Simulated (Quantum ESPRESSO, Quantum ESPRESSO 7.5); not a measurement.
**Au(100): thickness series by an ASE script**

Wanted: a thickness series of Au(100), driven from Python.

Calculated with Quantum ESPRESSO 7.5; plane-wave DFT, PBE, GBRV ultrasoft pseudopotentials.

**What experiment says.**

“Properties of real metallic surfaces: Effects of density functional semilocality and van der Waals nonlocality” (2017, arxiv:1702.08515) quotes from earlier work for Au (clean (100) face, which reconstructs): work function (clean (100) face, which reconstructs) 5.22 eV.

Most raw output is cut from this account.

## Step 1: Set-up

The cell holds 8 atoms: 8 Au. Cell: a = 2.885 Å, b = 2.885 Å, c = 29.280 Å, α = 90.0°, β = 90.0°, γ = 90.0°. It derives from Au. Vacuum lies along c.

Coordinates:

```xyz
8
Lattice="2.8850 0.0000 0.0000 0.0000 2.8850 0.0000 0.0000 0.0000 29.2800" Properties=species:S:1:pos:R:3
Au    1.4425    1.4425    7.5000
Au    0.0000    0.0000    9.5400
Au    1.4425    1.4425   11.5800
Au    0.0000    0.0000   13.6200
Au    1.4425    1.4425   15.6600
Au    0.0000    0.0000   17.7000
Au    1.4425    1.4425   19.7400
Au    0.0000    0.0000   21.7800
```

## Step 2: The script

ASE writes the inputs, starts pw.x and reads the results. Under ESM bc1 the zero of energy of a symmetric slab is the vacuum, so the work function is minus the Fermi level.

run.py reads:

```python
import json
import numpy as np
from ase.build import fcc100
from ase.calculators.espresso import Espresso, EspressoProfile

profile = EspressoProfile(command='mpirun -n 4 pw.x -nk 4', pseudo_dir='../pseudo')
pseudopotentials = {'Au': 'au_pbe_v1.uspp.F.UPF'}
system = {'ecutwfc': 40, 'ecutrho': 200, 'occupations': 'smearing', 'smearing': 'mv', 'degauss': 0.02}


def calculator(name, kpts, **extra):
    data = dict(control=dict(tprnfor=True, verbosity='high', disk_io='none'),
                system=system | extra,
                electrons=dict(conv_thr=1e-07, mixing_beta=0.4, mixing_mode='local-TF',
                               electron_maxstep=100))
    return Espresso(profile=profile, directory=name, pseudopotentials=pseudopotentials, kpts=kpts, input_data=data)


def centre(atoms):
    z = atoms.positions[:, 2]
    atoms.positions[:, 2] -= (z.max() + z.min()) / 2  # ESM wants the slab about z = 0
    return atoms


rows = []
for n in [3, 4, 5, 6, 7, 8]:
    slab = centre(fcc100('Au', size=(1, 1, n), a=4.08, vacuum=7.5, periodic=True))
    slab.set_initial_magnetic_moments([0.0] * n)
    slab.calc = calculator(f'n{n}', (10, 10, 1), assume_isolated='esm', esm_bc='bc1')
    energy = slab.get_potential_energy()
    work = -slab.calc.get_fermi_level()
    force = slab.get_forces()[-1, 2]
    rows.append([n, energy, work, force])
    print(f'{n} layers: E = {energy:.5f} eV, work function {work:.3f} eV, force on the top atom {force:+.3f} eV/A')

n, energy = np.array(rows)[:, :2].T
slope, offset = np.polyfit(n[1:], energy[1:], 1)
area = np.linalg.norm(np.cross(*slab.cell[:2]))
gamma = offset / (2 * area) * 16.0218
print(f'bulk energy from the slope {slope:.5f} eV an atom; unrelaxed surface energy {gamma:.3f} J/m^2')
json.dump(dict(rows=rows, slope=slope, gamma=gamma), open('result.json', 'w'))
```

Run with:

```console
OMP_NUM_THREADS=1 python run.py
```

Run time: 17 min. Hardware: 4 MPI ranks of Arm Neoverse N1, shared host; peak memory 1.1 GiB; 69 min of CPU time.

Numbers from this step:

* surface energy: 0.8013 J/m²
* work function of the thickest slab: 5.053 eV

The work function by layers:

```tsv
layers	work function (eV)
3.00	5.09
4.00	5.03
5.00	4.99
6.00	5.07
7.00	5.10
8.00	5.05
```

The force on the top atom along the normal by layers:

```tsv
layers	force on the top atom along the normal (eV/Å)
3.00	0.355
4.00	0.311
5.00	0.294
6.00	0.312
7.00	0.340
8.00	0.343
```

Energy less the bulk line's slope against layers:

```tsv
layers	energy less the bulk line's slope (meV)
3.00	828
4.00	837
5.00	827
6.00	844
7.00	808
8.00	847
```

## Step 3: Running the series: PBEsol, GBRV ultrasoft

Level of this step: plane-wave DFT, PBEsol, GBRV ultrasoft pseudopotentials (Quantum ESPRESSO 7.5).

run.py is the input of step 2 with these lines changed:

```diff
@@ -6,3 +6,3 @@
 profile = EspressoProfile(command='mpirun -n 4 pw.x -nk 4', pseudo_dir='../pseudo')
-pseudopotentials = {'Au': 'au_pbe_v1.uspp.F.UPF'}
+pseudopotentials = {'Au': 'au_pbesol_v1.uspp.F.UPF'}
 system = {'ecutwfc': 40, 'ecutrho': 200, 'occupations': 'smearing', 'smearing': 'mv', 'degauss': 0.02}
```

Run with:

```console
OMP_NUM_THREADS=1 python run.py
```

Wall time 18 min (4 MPI ranks); peak memory 1.1 GiB; 72 min of CPU time.

Numbers from this step:

| Quantity | Value |
| --- | --- |
| surface energy | 1.207 J/m² |
| work function of the thickest slab | 5.186 eV |

Table of work function by layers:

```tsv
layers	work function (eV)
3.00	5.22
4.00	5.17
5.00	5.13
6.00	5.21
7.00	5.23
8.00	5.19
```

Table of force on the top atom along the normal by layers:

```tsv
layers	force on the top atom along the normal (eV/Å)
3.00	-0.121
4.00	-0.144
5.00	-0.172
6.00	-0.147
7.00	-0.132
8.00	-0.130
```

Table of energy less the bulk line's slope by layers:

```tsv
layers	energy less the bulk line's slope (meV)
3.00	1250
4.00	1260
5.00	1247
6.00	1265
7.00	1230
8.00	1268
```

## Step 4: By hand

γ = (E_N − N e_bulk)/(2A). The excess of the thickest slab is 0.847 eV and A = 8.323 Å²: 0.847/(2 × 8.323) × 16.02 = 0.81 J/m² (1 eV/Å² = 16.02 J/m²); the fit's intercept gives 0.80.

## Step 5: Outcome

```json
{
 "work function of the thickest slab, PBE, GBRV ultrasoft": "5.05 eV",
 "unrelaxed surface energy, PBE, GBRV ultrasoft": "0.80 J/m²",
 "work function of the thickest slab, PBEsol, GBRV ultrasoft": "5.19 eV",
 "unrelaxed surface energy, PBEsol, GBRV ultrasoft": "1.21 J/m²"
}
```

In words: The thickest slab gives a work function of 5.05 eV and the series an unrelaxed surface energy of 0.80 J/m² (PBE, GBRV ultrasoft). The work function swings by 0.11 eV over 3 to 8 layers and by 0.04 eV over the last step; confined states crossing the Fermi level and the finite mesh both contribute. From 6 layers on it stays within 0.1 eV. The force on the top atom of the thickest slab points outwards (0.34 eV/Å). Experiment, extrapolated from the liquid and averaged over faces, gives a surface energy of 1.50 J/m² (arxiv:0801.1077, 2008); the value here lies under it, as is usual for gradient-corrected functionals. The slabs are cut from the bulk at the tabulated lattice constant and not relaxed; the surface energy comes from a straight line through the energies of all but the thinnest slab. Spin-orbit coupling is left out; depending on the atoms that carry the levels of interest, it can split and shift them by tenths of an eV to an eV or more.

Calculation against experiment:

```
                                                 quantity  measured        PBE, GBRV     PBEsol, GBRV
work function (clean (100) face, which reconstructs) (eV)      5.22  5.05 (-0.17 eV)  5.19 (-0.03 eV)
```

Measured values from arxiv:1702.08515 (2017).

Verdict: The grades are ours: good and fair within 3 and 7 % for the work function. Other measurements of the same face can differ from the value quoted by 0.1 to 0.2 eV.

[Logs are printed without paths, hosts, clocks, repeated set-up lines and the standing remarks that a program may print on its own settings, such as how far it seeks lower states.]

[Hosts, paths, dates, database ids (printed as entryN), source tags and the programs' standing remarks are cut or masked in the printed files.]

[Maps of the electrostatic potential energy from the unnamed code leave out the sawtooth potential of an applied field or a dipole correction, so their vacuum need not be flat; planar profiles and work functions include it.]
